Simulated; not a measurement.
## Finding the fault: R-3 (COD entry) BaTiB2O6, displaced supercell (120 atoms)

Program: an electronic-structure code. The cell: 12 Ba, 12 Ti, 24 B and 72 O.

The input, input.yaml:

```yaml
crystal:
  lattice:
    - [10.041, -0.0502, 0.0]
    - [-5.06398, 8.72086, 0.0]
    - [0.0, 0.0, 16.3844]
  atoms:
    - { symbol: Xx, position: [0.00411, 0.00367, 0.00144] }
    - { symbol: Ba, position: [0.33419, 0.16491, 0.33238] }
    - { symbol: Ba, position: [0.16901, 0.33208, 0.66661] }
    - { symbol: Ti, position: [0.16744, 0.33338, 0.16435] }
    - { symbol: Ti, position: [0.49998, 0.99746, 0.50254] }
    - { symbol: Ti, position: [0.34007, 0.17142, 0.83231] }
    - { symbol: B, position: [0.99784, 0.9958, 0.23542] }
    - { symbol: B, position: [0.33734, 0.16679, 0.56855] }
    - { symbol: B, position: [0.16942, 0.33115, 0.89988] }
    - { symbol: B, position: [0.9953, 0.99487, 0.76495] }
    - { symbol: B, position: [0.32696, 0.15978, 0.09854] }
    - { symbol: B, position: [0.16639, 0.33794, 0.43198] }
    - { symbol: O, position: [0.06592, 0.16212, 0.23641] }
    - { symbol: O, position: [0.34026, 0.40786, 0.23685] }
    - { symbol: O, position: [0.09618, 0.43652, 0.23574] }
    - { symbol: O, position: [0.39936, 0.32561, 0.56915] }
    - { symbol: O, position: [0.18216, 0.07385, 0.57012] }
    - { symbol: O, position: [0.42501, 0.0962, 0.57066] }
    [... 96 atom lines left out ...]
    - { symbol: O, position: [0.77305, 0.50799, 0.09911] }
    - { symbol: O, position: [0.99153, 0.76139, 0.0941] }
    - { symbol: O, position: [0.73441, 0.72891, 0.09596] }
    - { symbol: O, position: [0.59943, 0.67294, 0.4329] }
    - { symbol: O, position: [0.82791, 0.93208, 0.43042] }
    - { symbol: O, position: [0.57205, 0.89533, 0.43159] }
kpoints:
  mp_grid: { grid: [1, 1, 1] }
hamiltonian:
  xc: pbe
scf:
  occupations: { method: fermi_dirac, width: 0.05 }
  max_iter: 80
output:
  forces: true
```

Started as:

```
$ dft run input.yaml --threads 4 --pin off --max-ram 8192MiB --backend cpu --events-out ev --progress --plain --runs-dir out
```

What it wrote:

```text
Error: YAML parse error: error: line 7 column 17: `Xx` is not an element symbol (H … Og, case-exact)
 --> <input>:7:17
  |
5 |     - [0.0, 0.0, 16.3844]
6 |   atoms:
7 |     - { symbol: Xx, position: [0.00411, 0.00367, 0.00144] }
  |                 ^ `Xx` is not an element symbol (H … Og, case-exact)
8 |     - { symbol: Ba, position: [0.33419, 0.16491, 0.33238] }
9 |     - { symbol: Ba, position: [0.16901, 0.33208, 0.66661] }
  |
```

Elapsed: 0.02 s, on 4 threads of Arm Neoverse V2, shared host; peak memory 0.02 GiB.

**Question.** What is wrong with this input, and how is it mended?

An unknown element: crystal.atoms[0].symbol = "Xx".

The fix is to type the element's symbol rightly.

The program refused it before any cycle.

[Logs are printed without paths, hosts, clocks, repeated set-up lines and the standing remarks that a program may print on its own settings, such as how far it seeks lower states.]

[Hosts, paths, dates, database ids (printed as entryN), source tags and the programs' standing remarks are cut or masked in the printed files.]
